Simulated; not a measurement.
# V_Sr (+1) in a 56-atom cell of SrAl2S4 (Cccm)

Wanted: the geometry of V_Sr at charge +1 in SrAl2S4 (Cccm), and the states that it brings. We take a cell of 56 host atoms with 1 Sr taken out.

Method: plane-wave PAW DFT, PBEsol; relaxation and single points of a defect supercell at fixed charge in a uniform background.

**1. The starting structure**

The cell holds 55 atoms: 7 Sr, 16 Al and 32 S. Its edges and angles: a = 14.695 Å, b = 11.978 Å, c = 11.937 Å, α = 75.8°, β = 52.2°, γ = 52.0°. It derives from SrAl2S4 (space group Cccm). Nearest the centre at fractional (0.875, 0.375, 0.125): S30 at 3.07 Å, S26 at 3.07 Å, S34 at 3.07 Å, S37 at 3.07 Å, S46 at 3.11 Å, S42 at 3.11 Å, S43 at 3.11 Å, S44 at 3.11 Å. The cell carries charge +1.

Known beforehand: the electronic dielectric constant, (5.15, 4.65, 4.64), and the static one, (9.32, 8.46, 7.92), from a response run on this crystal (DFPT, PBEsol) at that run's own cell.

The cell's shortest repeat is 11.8 Å.

The run is spin-polarised, with the moment locked to 3 μB.

**2. Relaxation, PBEsol**

Random displacements of about 0.05 Å break the site symmetry at the start, so that the relaxation can reach a distorted minimum if there is one. Forces are taken at one point at (¼, ¼, ¼). The cell holds 1 electron fewer than the neutral one, with a uniform background that keeps it neutral on the whole. The moment is locked at 3 μB to get this spin state; other moments, where tried, are runs of their own.

Input file qp1_M3.relax/input.yaml:

```yaml
crystal:
  lattice:
    - [0.0, 10.36681709, 10.41477452]
    - [5.91708563, 0.0, 10.41477452]
    - [5.91708563, 10.36681709, 0.0]
  atoms:
    - { symbol: Sr, position: [0.375, 0.875, 0.125] }
    - { symbol: Sr, position: [0.375, 0.875, 0.625] }
    - { symbol: Sr, position: [0.875, 0.375, 0.125] }
    - { symbol: Sr, position: [0.875, 0.375, 0.625] }
    - { symbol: Sr, position: [0.125, 0.625, 0.375] }
    - { symbol: Sr, position: [0.125, 0.625, 0.875] }
    - { symbol: Sr, position: [0.625, 0.125, 0.375] }
    - { symbol: Sr, position: [0.625, 0.125, 0.875] }
    - { symbol: Al, position: [0.11860939, 0.88139061, 0.11981368] }
    - { symbol: Al, position: [0.11860939, 0.88139061, 0.61981368] }
    - { symbol: Al, position: [0.61860939, 0.38139061, 0.11981368] }
    - { symbol: Al, position: [0.61860939, 0.38139061, 0.61981368] }
    - { symbol: Al, position: [0.38139061, 0.61860939, 0.38018632] }
    - { symbol: Al, position: [0.38139061, 0.61860939, 0.88018632] }
    - { symbol: Al, position: [0.88139061, 0.11860939, 0.38018632] }
    - { symbol: Al, position: [0.88139061, 0.11860939, 0.88018632] }
    - { symbol: Al, position: [0.36981368, 0.13018632, 0.36860939] }
    - { symbol: Al, position: [0.36981368, 0.13018632, 0.86860939] }
    - { symbol: Al, position: [0.86981368, 0.63018632, 0.36860939] }
    - { symbol: Al, position: [0.86981368, 0.63018632, 0.86860939] }
    - { symbol: Al, position: [0.13018632, 0.36981368, 0.13139061] }
    - { symbol: Al, position: [0.13018632, 0.36981368, 0.63139061] }
    - { symbol: Al, position: [0.63018632, 0.86981368, 0.13139061] }
    - { symbol: Al, position: [0.63018632, 0.86981368, 0.63139061] }
    - { symbol: S, position: [0.32363615, 0.67636385, 0.09106717] }
    - { symbol: S, position: [0.32363615, 0.67636385, 0.59106717] }
    - { symbol: S, position: [0.82363615, 0.17636385, 0.09106717] }
    - { symbol: S, position: [0.82363615, 0.17636385, 0.59106717] }
    - { symbol: S, position: [0.17636385, 0.82363615, 0.40893283] }
    - { symbol: S, position: [0.17636385, 0.82363615, 0.90893283] }
    - { symbol: S, position: [0.67636385, 0.32363615, 0.40893283] }
    - { symbol: S, position: [0.67636385, 0.32363615, 0.90893283] }
    - { symbol: S, position: [0.34106717, 0.15893283, 0.07363615] }
    - { symbol: S, position: [0.34106717, 0.15893283, 0.57363615] }
    - { symbol: S, position: [0.84106717, 0.65893283, 0.07363615] }
    - { symbol: S, position: [0.84106717, 0.65893283, 0.57363615] }
    - { symbol: S, position: [0.15893283, 0.34106717, 0.42636385] }
    - { symbol: S, position: [0.15893283, 0.34106717, 0.92636385] }
    - { symbol: S, position: [0.65893283, 0.84106717, 0.42636385] }
    - { symbol: S, position: [0.65893283, 0.84106717, 0.92636385] }
    - { symbol: S, position: [0.41743096, 0.91743096, 0.33256904] }
    - { symbol: S, position: [0.41743096, 0.91743096, 0.83256904] }
    - { symbol: S, position: [0.91743096, 0.41743096, 0.33256904] }
    - { symbol: S, position: [0.91743096, 0.41743096, 0.83256904] }
    - { symbol: S, position: [0.08256904, 0.08256904, 0.16743096] }
    - { symbol: S, position: [0.08256904, 0.08256904, 0.66743096] }
    - { symbol: S, position: [0.58256904, 0.58256904, 0.16743096] }
    - { symbol: S, position: [0.58256904, 0.58256904, 0.66743096] }
    - { symbol: S, position: [0.08256904, 0.58256904, 0.16743096] }
    - { symbol: S, position: [0.08256904, 0.58256904, 0.66743096] }
    - { symbol: S, position: [0.58256904, 0.08256904, 0.16743096] }
    - { symbol: S, position: [0.58256904, 0.08256904, 0.66743096] }
    - { symbol: S, position: [0.41743096, 0.41743096, 0.33256904] }
    - { symbol: S, position: [0.41743096, 0.41743096, 0.83256904] }
    - { symbol: S, position: [0.91743096, 0.91743096, 0.33256904] }
    - { symbol: S, position: [0.91743096, 0.91743096, 0.83256904] }
  supercell: [1, 1, 1]
  defects: [{ vacancy: 2 }]
total_charge: 1
basis:
  ecutwfc: 420
  xc_grid: 2
hamiltonian:
  xc: pbesol
kpoints:
  mp_grid: { grid: [1, 1, 1], shift: [0.25, 0.25, 0.25] }
magnetization:
  spin_polarized: true
  initial_magnetization: 3
  spin_locking: { lock_magnetization: hard }
scf:
  occupations: { method: fixed }
  max_iter: 100
output:
  forces: true
  charged_corrections: { epsilon: [5.15, 4.65, 4.64], static_epsilon: [9.32, 8.46, 7.92] }
relax:
  f_tol: 0.02
  max_steps: 80
  random_displacement: { amplitude: 0.05, seed: 7226 }
checkpoint:
  write: "../qp1_M3.relax.run"
  compress: false
  write_wavefunctions: true
  write_every: 100000
```

The run is started by

```
$ dft run input.yaml --threads 4 --pin off --max-ram 7536MiB --backend cpu --events-out ev --progress --plain --runs-dir out
```

Numbers of over 12 decimals in the logs are rounded to 6 here.

The program printed:

```text
[... repeated set-up lines and file paths are left out, and long positions are rounded to six places ...]
Engine: dft, aarch64-unknown-linux-gnu
Pseudopotentials: kind: paw
Pseudopotential: Sr, paw, valence charge 10, recommended cutoff 420 eV (normal), Sr.paw
Pseudopotential: Al, paw, valence charge 3, recommended cutoff 420 eV (normal), Al.paw
Pseudopotential: S, paw, valence charge 6, recommended cutoff 420 eV (normal), S.paw
Functional definition: PBEsol
  exchange = pbesol_x
  correlation = pbesol_c
Crystal: 55 atoms, lattice volume = 1277.713 Å³
Basis set: ecut = 420 eV, 24919 PW (Γ), exchange–correlation on 200×162×160 points (8 copies of the dense FFT grid, shifted against one another)
Bands: 211, of which v1, the nominal top of the filled ones, is band 155 counted from 1 (154 counted from 0)
Symmetry: 1 space group operations
k-points: 1
Non-local potential: Sr, projectors of the file, l = 0: 3, l = 1: 2, l = 2: 2
Non-local potential: Al, projectors of the file, l = 0: 2, l = 1: 2, l = 2: 1
Non-local potential: S, projectors of the file, l = 0: 2, l = 1: 2, l = 2: 2
PAW form: soft (Blöchl's): semilocal exchange-correlation on the pseudo side does not see the compensation charge
PAW frozen core: Sr, regenerated for the run's functional, and the local potential with it (the file was generated under x = pbe(κ = 0.804, μ = 0.219515), c = pbe(β = 0.066725))
PAW frozen core: Al, regenerated for the run's functional, and the local potential with it (the file was generated under x = pbe(κ = 0.804, μ = 0.219515), c = pbe(β = 0.066725))
PAW frozen core: S, regenerated for the run's functional, and the local potential with it (the file was generated under x = pbe(κ = 0.804, μ = 0.219515), c = pbe(β = 0.066725))
PAW one-centre angular grid: Sr, 110 points (default); XC on 64 Gauss nodes
PAW one-centre angular grid: Al, 110 points (default); XC on 64 Gauss nodes
PAW one-centre angular grid: S, 110 points (default); XC on 64 Gauss nodes
Initial density: superposition of atomic densities (chi_scale 0.1, normalization cell, long waves kept (reshape's long-wave potential 0.25 eV rms))
Starting moments: Σ|m| = 3 μB on 55 of 55 sites
Initial wavefunctions: pseudopotential atomic-orbital guess
Functional: x = pbesol(κ = 0.804, μ = 0.123457), c = pbesol(β = 0.046)
SCF iter   1: F=—  HF=-61246.836864 eV  |F-HF|=—  |Δ(HF+E_count)|=         —  Δρ=2.10e-2 (↑1.89e-2 ↓2.10e-2)  dr2=4.37e1  dr2_m=1.95e-1  M=3.000 μB ∫|m|=3.017 μB  β_m=0.30  ethr=3.10e-3  ⟨swp⟩=8.0  Hψ=1562  notcnv=0  defer=106
preconditioner: auto → Resta (q_TF=auto, 2.154 Å⁻¹)  ε∞=4.0  [insulator: Δε(μ)=0.013 eV  Ē_g=9.507 eV  n_scr=192 (ndim 8)  ℏωp=16.5 eV  f_vac=0.010  ε∞_Penn≈4.0]
spin=Collinear: Resta preconditioning applied to the charge; magnetization (m = ρ↑ − ρ↓) channel mixes plain (no charge-response kernel on spin).
SCF iter   2: F=—  HF=-61239.241330 eV  |F-HF|=—  |Δ(HF+E_count)|=    7.60e0  Δρ=1.43e-2 (↑1.33e-2 ↓1.43e-2)  dr2=1.91e1  dr2_m=9.25e-2  M=3.000 μB ∫|m|=3.019 μB  β_m=0.57  ethr=3.10e-3  ⟨swp⟩=3.5  Hψ=676  notcnv=0  defer=108
SCF iter   3: F=—  HF=-61233.800750 eV  |F-HF|=—  |Δ(HF+E_count)|=    5.44e0  Δρ=1.13e-2 (↑4.15e-3 ↓1.13e-2)  dr2=7.33e0  dr2_m=2.67e-1  M=3.000 μB ∫|m|=3.162 μB  β_m=0.50  ethr=3.10e-3  ⟨swp⟩=3.5  Hψ=875  notcnv=0  defer=108
SCF iter   4: F=—  HF=-61232.886529 eV  |F-HF|=—  |Δ(HF+E_count)|=   9.14e-1  Δρ=4.92e-3 (↑2.37e-3 ↓4.92e-3)  dr2=1.10e0  dr2_m=5.01e-2  M=3.000 μB ∫|m|=3.133 μB  β_m=0.63  ethr=2.37e-3  ⟨swp⟩=2.0  Hψ=415  notcnv=0  defer=108
SCF iter   5: F=—  HF=-61232.832405 eV  |F-HF|=—  |Δ(HF+E_count)|=   5.41e-2  Δρ=3.46e-3 (↑1.40e-3 ↓3.46e-3)  dr2=7.48e-1  dr2_m=2.49e-2  M=3.000 μB ∫|m|=3.142 μB  β_m=0.56  ethr=3.57e-4  ⟨swp⟩=3.0  Hψ=594  notcnv=0  defer=108
SCF iter   6: F=—  HF=-61232.821332 eV  |F-HF|=—  |Δ(HF+E_count)|=   1.11e-2  Δρ=3.16e-3 (↑6.98e-4 ↓3.16e-3)  dr2=6.64e-1  dr2_m=2.61e-2  M=3.000 μB ∫|m|=3.156 μB  β_m=0.46  ethr=2.42e-4  ⟨swp⟩=3.0  Hψ=337  notcnv=0  defer=108
SCF iter   7: F=—  HF=-61232.803082 eV  |F-HF|=—  |Δ(HF+E_count)|=   1.82e-2  Δρ=1.13e-3 (↑4.62e-4 ↓1.13e-3)  dr2=5.12e-2  dr2_m=2.91e-3  M=3.000 μB ∫|m|=3.147 μB  β_m=0.49  ethr=2.15e-4  ⟨swp⟩=1.0  Hψ=319  notcnv=0  defer=107
SCF iter   8: F=—  HF=-61232.810148 eV  |F-HF|=—  |Δ(HF+E_count)|=   7.07e-3  Δρ=7.37e-4 (↑2.63e-4 ↓7.37e-4)  dr2=2.35e-2  dr2_m=1.44e-3  M=3.000 μB ∫|m|=3.152 μB  β_m=0.60  ethr=1.66e-5  ⟨swp⟩=3.5  Hψ=432  notcnv=0  defer=109
SCF iter   9: F=—  HF=-61232.817965 eV  |F-HF|=—  |Δ(HF+E_count)|=   7.82e-3  Δρ=8.52e-4 (↑1.40e-4 ↓8.52e-4)  dr2=3.82e-2  dr2_m=1.89e-3  M=3.000 μB ∫|m|=3.152 μB  β_m=0.47  ethr=7.61e-6  ⟨swp⟩=3.0  Hψ=487  notcnv=0  defer=109
SCF iter  10: F=—  HF=-61232.818132 eV  |F-HF|=—  |Δ(HF+E_count)|=   1.68e-4  Δρ=3.89e-4 (↑9.89e-5 ↓3.89e-4)  dr2=5.35e-3  dr2_m=4.51e-4  M=3.000 μB ∫|m|=3.156 μB  β_m=0.45  ethr=7.61e-6  ⟨swp⟩=2.0  Hψ=323  notcnv=0  defer=108
SCF iter  11: F=—  HF=-61232.820330 eV  |F-HF|=—  |Δ(HF+E_count)|=   2.20e-3  Δρ=1.81e-4 (↑6.71e-5 ↓1.81e-4)  dr2=1.19e-3  dr2_m=1.02e-4  M=3.000 μB ∫|m|=3.156 μB  β_m=0.56  ethr=1.73e-6  ⟨swp⟩=1.5  Hψ=424  notcnv=0  defer=108
SCF iter  12: F=—  HF=-61232.821381 eV  |F-HF|=—  |Δ(HF+E_count)|=   1.05e-3  Δρ=2.32e-4 (↑3.53e-5 ↓2.32e-4)  dr2=1.58e-3  dr2_m=1.51e-4  M=3.000 μB ∫|m|=3.156 μB  β_m=0.51  ethr=3.85e-7  ⟨swp⟩=2.5  Hψ=538  notcnv=0  defer=108
SCF iter  13: F=—  HF=-61232.821568 eV  |F-HF|=—  |Δ(HF+E_count)|=   1.87e-4  Δρ=1.62e-4 (↑2.27e-5 ↓1.62e-4)  dr2=5.42e-4  dr2_m=6.76e-5  M=3.000 μB ∫|m|=3.155 μB  β_m=0.40  ethr=3.85e-7  ⟨swp⟩=2.0  Hψ=491  notcnv=0  defer=108
SCF iter  14: F=—  HF=-61232.821545 eV  |F-HF|=—  |Δ(HF+E_count)|=   2.29e-5  Δρ=3.24e-5 (↑1.65e-5 ↓3.24e-5)  dr2=3.76e-5  dr2_m=1.96e-6  M=3.000 μB ∫|m|=3.156 μB  β_m=0.54  ethr=1.75e-7  ⟨swp⟩=1.0  Hψ=319  notcnv=0  defer=108
SCF iter  15: F=—  HF=-61232.821559 eV  |F-HF|=—  |Δ(HF+E_count)|=   1.41e-5  Δρ=1.63e-5 (↑7.40e-6 ↓1.63e-5)  dr2=1.31e-5  dr2_m=5.81e-7  M=3.000 μB ∫|m|=3.156 μB  β_m=0.54  ethr=1.22e-8  ⟨swp⟩=2.0  Hψ=457  notcnv=0  defer=108
SCF iter  16: F=—  HF=-61232.821570 eV  |F-HF|=—  |Δ(HF+E_count)|=   1.09e-5  Δρ=1.93e-5 (↑3.68e-6 ↓1.93e-5)  dr2=1.13e-5  dr2_m=1.15e-6  M=3.000 μB ∫|m|=3.156 μB  β_m=0.57  ethr=3.24e-9  ⟨swp⟩=4.0  Hψ=1034  notcnv=0
SCF iter  17: F=—  HF=-61232.821571 eV  |F-HF|=—  |Δ(HF+E_count)|=   7.32e-7  Δρ=5.68e-6 (↑1.59e-6 ↓5.68e-6)  dr2=7.03e-7  dr2_m=1.09e-7  M=3.000 μB ∫|m|=3.156 μB  β_m=0.65  ethr=3.24e-9  ⟨swp⟩=3.0  Hψ=868  notcnv=0
[...]
SCF iter   1: F=—  HF=-61233.519583 eV  |F-HF|=—  |Δ(HF+E_count)|=         —  Δρ=8.31e-4 (↑6.91e-4 ↓8.31e-4)  dr2=3.43e-2  dr2_m=7.52e-4  M=3.000 μB ∫|m|=3.170 μB  β_m=0.30  ethr=1.34e-4  ⟨swp⟩=6.0  Hψ=1156  notcnv=0  defer=109
SCF iter   2: F=—  HF=-61233.514961 eV  |F-HF|=—  |Δ(HF+E_count)|=   4.62e-3  Δρ=5.27e-4 (↑4.89e-4 ↓5.27e-4)  dr2=1.29e-2  dr2_m=2.56e-4  M=3.000 μB ∫|m|=3.171 μB  β_m=0.52  ethr=1.11e-5  ⟨swp⟩=2.0  Hψ=585  notcnv=0  defer=109
SCF iter   3: F=—  HF=-61233.512822 eV  |F-HF|=—  |Δ(HF+E_count)|=   2.14e-3  Δρ=3.08e-4 (↑1.66e-4 ↓3.08e-4)  dr2=5.69e-3  dr2_m=1.98e-4  M=3.000 μB ∫|m|=3.171 μB  β_m=0.49  ethr=4.18e-6  ⟨swp⟩=2.5  Hψ=620  notcnv=0  defer=109
SCF iter   4: F=—  HF=-61233.512421 eV  |F-HF|=—  |Δ(HF+E_count)|=   4.01e-4  Δρ=1.38e-4 (↑7.15e-5 ↓1.38e-4)  dr2=1.18e-3  dr2_m=4.31e-5  M=3.000 μB ∫|m|=3.171 μB  β_m=0.46  ethr=1.84e-6  ⟨swp⟩=2.5  Hψ=472  notcnv=0  defer=108
SCF iter   5: F=—  HF=-61233.512364 eV  |F-HF|=—  |Δ(HF+E_count)|=   5.68e-5  Δρ=4.63e-5 (↑3.64e-5 ↓4.63e-5)  dr2=9.25e-5  dr2_m=4.08e-6  M=3.000 μB ∫|m|=3.171 μB  β_m=0.51  ethr=3.81e-7  ⟨swp⟩=1.0  Hψ=323  notcnv=0  defer=105
SCF iter   6: F=—  HF=-61233.513380 eV  |F-HF|=—  |Δ(HF+E_count)|=   1.02e-3  Δρ=2.13e-5 (↑1.47e-5 ↓2.13e-5)  dr2=1.59e-5  dr2_m=1.03e-6  M=3.000 μB ∫|m|=3.171 μB  β_m=0.55  ethr=2.99e-8  ⟨swp⟩=2.0  Hψ=608  notcnv=0  defer=99
SCF iter   7: F=—  HF=-61233.513384 eV  |F-HF|=—  |Δ(HF+E_count)|=   3.96e-6  Δρ=8.87e-6 (↑6.13e-6 ↓8.87e-6)  dr2=3.71e-6  dr2_m=1.64e-7  M=3.000 μB ∫|m|=3.171 μB  β_m=0.55  ethr=5.16e-9  ⟨swp⟩=2.0  Hψ=618  notcnv=0  defer=99
SCF iter   8: F=—  HF=-61233.513385 eV  |F-HF|=—  |Δ(HF+E_count)|=   8.50e-7  Δρ=3.99e-6 (↑2.77e-6 ↓3.99e-6)  dr2=6.45e-7  dr2_m=3.93e-8  M=3.000 μB ∫|m|=3.171 μB  β_m=0.62  ethr=1.20e-9  ⟨swp⟩=2.0  Hψ=448  notcnv=0  defer=99
SCF iter   9: F=—  HF=-61233.513385 eV  |F-HF|=—  |Δ(HF+E_count)|=   3.28e-7  Δρ=2.10e-6 (↑1.03e-6 ↓2.10e-6)  dr2=2.16e-7  dr2_m=1.08e-8  M=3.000 μB ∫|m|=3.171 μB  β_m=0.58  ethr=2.09e-10  ⟨swp⟩=2.0  Hψ=568  notcnv=0  defer=99
iter 10 did not close the SCF: its close was put off for a magnetic moment that had not settled (scf_convergence_deferred on its scf_iter line)
SCF iter  10: F=-61233.513385 eV  HF=-61233.513385 eV  |F-HF|=7.44e-9  |Δ(HF+E_count)|=   5.47e-8  Δρ=5.94e-7 (↑4.20e-7 ↓5.94e-7)  dr2=2.21e-8  dr2_m=6.05e-10  M=3.000 μB ∫|m|=3.171 μB  β_m=0.60  ethr=3.24e-11  ⟨swp⟩=3.0  Hψ=1048  notcnv=0
SCF iter  11: F=-61233.513385 eV  HF=-61233.513385 eV  |F-HF|=3.30e-9  |Δ(HF+E_count)|=   1.34e-8  Δρ=3.13e-7 (↑2.14e-7 ↓3.13e-7)  dr2=5.84e-9  dr2_m=1.35e-10  M=3.000 μB ∫|m|=3.171 μB  ethr=7.14e-12  ⟨swp⟩=2.0  Hψ=960  notcnv=0
SCF 5 converged in 11 iterations: F = -61233.513385 eV  dr2 = 5.84e-9
relax step   5: F+E_penalty+E_count = -61233.51338509 eV  Δ(F+E_penalty+E_count) = -6.257e-3 eV  max|allowed force component| = 1.480e-2 eV/Å  Δτ_max = 0.0222 Å  (11 SCF iters, accepted)
NSCF: frozen V_eff on 1 k-points
the band table was solved once a step of the walk had ended and its energy, with any forces and stress, was formed, with the checks that follow a solve (2400 applications of the Hamiltonian). They found nothing against the state; [...]
SCF converged after 11 iterations
Stability checked in part: among states of this total moment the steps that led to this state did not find it unstable. No probe was made; neither looks for a lower state of another moment (fixed_total_moment; see scf.lower_state_search)
Magnetization: 3.0000 μB (156.0000 up, 153.0000 down)
Absolute magnetization: 3.1678 μB (∫|ρ↑−ρ↓|, with the PAW one-centre terms)
Spin contamination: 0.0026 ħ² per cell (⟨S²⟩ above its minimum at these occupations)
Per-site moments (μB) at R_I (Å): [(0.00465016, 1.261506), (0.00211858, 1.269703), (0.00482826, 1.265834), [... 52 left out ...]
Free energy (F): -61233.513385 eV
Harris-Foulkes:  -61233.513385 eV  (|F-HF|=3.30e-9)
Internal energy: -61233.513385 eV  (E = F + TS)
E sigma→0 (E₀):  -61233.513385 eV
Fermi energy:    3.959231 (↑ 3.937181, ↓ 3.959231) eV
--- Per-component energies (eV) ---
  E_band       = -985.677663
  E_kinetic    = 5515.262993
  E_local      = -10093.113113  (includes V_loc(G=0)·N_el)
  E_nonlocal   = 2499.310064
  E_hartree    = 3000.796418
  E_xc         = -4912.446434
  E_vxc        = -4398.641449  (∫ρ·V_xc dr)
  E_paw        = -44482.220190  (= ΣΔE_a)
  E_vpaw       = -510.089743  (= ΣTr[D̂ρ^β])
  E_aug_tail   = 0.000001  (compensation charges beyond the density's cutoff)
  E_ewald      = -12764.332158
  E_core_change = 3.229034  (= ΣΔE_core)
  E_smearing   = -0.000000  (= −TS)
  E_closure    = -0.000000  (closes the sum)
  E_deformation_potential = 11.866847  (in the stress; not in F)
  Σ components = -61233.513385   (vs F -61233.513385, Δ=0.00e0)
--- Forces (eV/Å), atoms counted from 1 ---
  atom   1  Sr     0.00005238    -0.00145604    -0.00030005
  atom   2  Sr     0.00117210     0.00090309     0.00107175
  [... 7 atoms left out ...]
  atom  10  Al    -0.01238976     0.00319093     0.00695686
  [... 9 atoms left out ...]
  atom  20  Al    -0.00336291     0.00270859    -0.00846258
  [... 5 atoms left out ...]
  atom  26  S      0.00554228    -0.00031399     0.00385742
  [... 3 atoms left out ...]
  atom  30  S     -0.00600158     0.00070578    -0.01480285
  [... 3 atoms left out ...]
  atom  34  S     -0.00099082     0.00481645     0.00912885
  [... 2 atoms left out ...]
  atom  37  S     -0.00325553     0.00023554    -0.01223979
  [... 4 atoms left out ...]
  atom  42  S      0.00650584    -0.00858655     0.00557035
  atom  43  S     -0.00303473    -0.00554640    -0.00363759
  atom  44  S     -0.00309004     0.01345579     0.01219152
  [... 1 atom left out ...]
  atom  46  S      0.00319681     0.00746337    -0.00043637
  [... 9 atoms left out ...]
  max |Σ_I F_I| component: 4.90e-5 eV/Å
--- Charged-cell corrections in eV (Makov–Payne, q = +1.000 e, ε = [9.320, 8.460, 7.920]) ---
  F (periodic)     = -61233.513385  (uncorrected; the corrections below are reported, never added to it)
  E_corr1          = +0.223219  (monopole, q²α_M/2ε̄L, of the cell on which ε is isotropic)
  F Makov-Payne    = -61233.290166  (F + E_corr1; no measured alignment; for a localised charge, not one spread in a band: unchecked)
  no potential alignment in this run, which stands beside a crystal: run the host's input off dft write-host-input, and read the two finished runs by dft place-levels (neither reads a slab, a wire or a sheet, whose cell leaves a vacuum)
--- Band table (eV) ---
  k-point 0 ↑: bands = ["-29.5084", "-29.5034", "-29.4423", "-29.4019", [... 203 left out ...] "10.3861", "10.4432", "10.4601", "10.4948"]
  k-point 0 ↓: bands = ["-29.5070", "-29.5022", "-29.4412", "-29.3995", [... 203 left out ...] "10.4122", "10.4661", "10.4883", "10.5179"]
--- Relaxed structure (5 steps of the walk, 4 accepted, 0 SCFs on fresh bases) ---
  F+E_penalty+E_count = -61233.51338509 eV   max|allowed force component| = 1.480e-2 eV/Å
  atoms:
    - { symbol: Sr, position: [0.376244, 0.874693, 0.124139] }
    - { symbol: Sr, position: [0.375502, 0.874153, 0.624457] }
    [... 7 atoms left out ...]
    - { symbol: Al, position: [0.626217, 0.380567, 0.119245] }
    [... 9 atoms left out ...]
    - { symbol: Al, position: [0.124502, 0.368447, 0.131009] }
    [... 5 atoms left out ...]
    - { symbol: S, position: [0.828089, 0.172122, 0.089721] }
    [... 3 atoms left out ...]
    - { symbol: S, position: [0.670394, 0.326478, 0.411382] }
    [... 3 atoms left out ...]
    - { symbol: S, position: [0.841933, 0.660694, 0.075544] }
    [... 2 atoms left out ...]
    - { symbol: S, position: [0.159964, 0.339120, 0.923210] }
    [... 4 atoms left out ...]
    - { symbol: S, position: [0.914263, 0.417695, 0.335660] }
    - { symbol: S, position: [0.916164, 0.415549, 0.829492] }
    - { symbol: S, position: [0.089698, 0.079002, 0.163906] }
    [... 1 atom left out ...]
    - { symbol: S, position: [0.581719, 0.585714, 0.168277] }
    [... 9 atoms left out ...]
```

It took 2.8 min on 4 threads of Arm Neoverse V1, shared host; peak memory 3 GiB; 11 min of CPU time.

Step by step:

| step | energy less that of the first step (eV) | largest force component (eV/Å) |
| --- | --- | --- |
| 1 | 0.0000 | 1.1028 |
| 2 | -0.5456 | 0.5036 |
| 3 | -0.6856 | 0.0550 |
| 4 | -0.6730 | 0.0883 |
| 5 | -0.6918 | 0.0148 |

Relaxation step 4 was tried and not accepted.

The atoms that moved most (Å, from the sites as typed, ahead of the random displacement, the mean shift of all atoms taken out):

| atom | dx | dy | dz | length |
| --- | --- | --- | --- | --- |
| Al14 | 0.002 | -0.090 | 0.091 | 0.128 |
| Al19 | 0.002 | 0.077 | -0.069 | 0.103 |
| Al10 | -0.001 | 0.070 | 0.074 | 0.102 |
| Al20 | -0.004 | -0.066 | -0.070 | 0.096 |
| S44 | -0.035 | 0.035 | 0.040 | 0.064 |
| S30 | 0.038 | -0.039 | -0.029 | 0.062 |
| S43 | -0.023 | -0.048 | -0.030 | 0.061 |
| S54 | 0.024 | -0.021 | 0.050 | 0.059 |

The largest force component ends at 0.0148 eV/Å, within the tolerance of 0.02 eV/Å. The energy fell by 0.69 eV, counted from the randomly displaced start.

The atoms nearest to the centre after the run:

| atom | distance (Å) |
| --- | --- |
| S37 | 3.074 |
| S26 | 3.079 |
| S34 | 3.100 |
| S30 | 3.106 |
| S42 | 3.113 |
| S46 | 3.117 |
| S44 | 3.153 |
| S43 | 3.155 |

(Part 1 of 2 ends here.)

[Logs are printed without paths, hosts, clocks, repeated set-up lines and the standing remarks that a program may print on its own settings, such as how far it seeks lower states.]

[Hosts, paths, dates, database ids (printed as entryN), source tags and the programs' standing remarks are cut or masked in the printed files.]

[A defect's name tells the site on which it was built; relaxed atoms can leave that site.]

[For some hosts the program warned that the k-mesh of the response run may be too coarse for force constants and the static dielectric constant; such warnings are not shown here.]
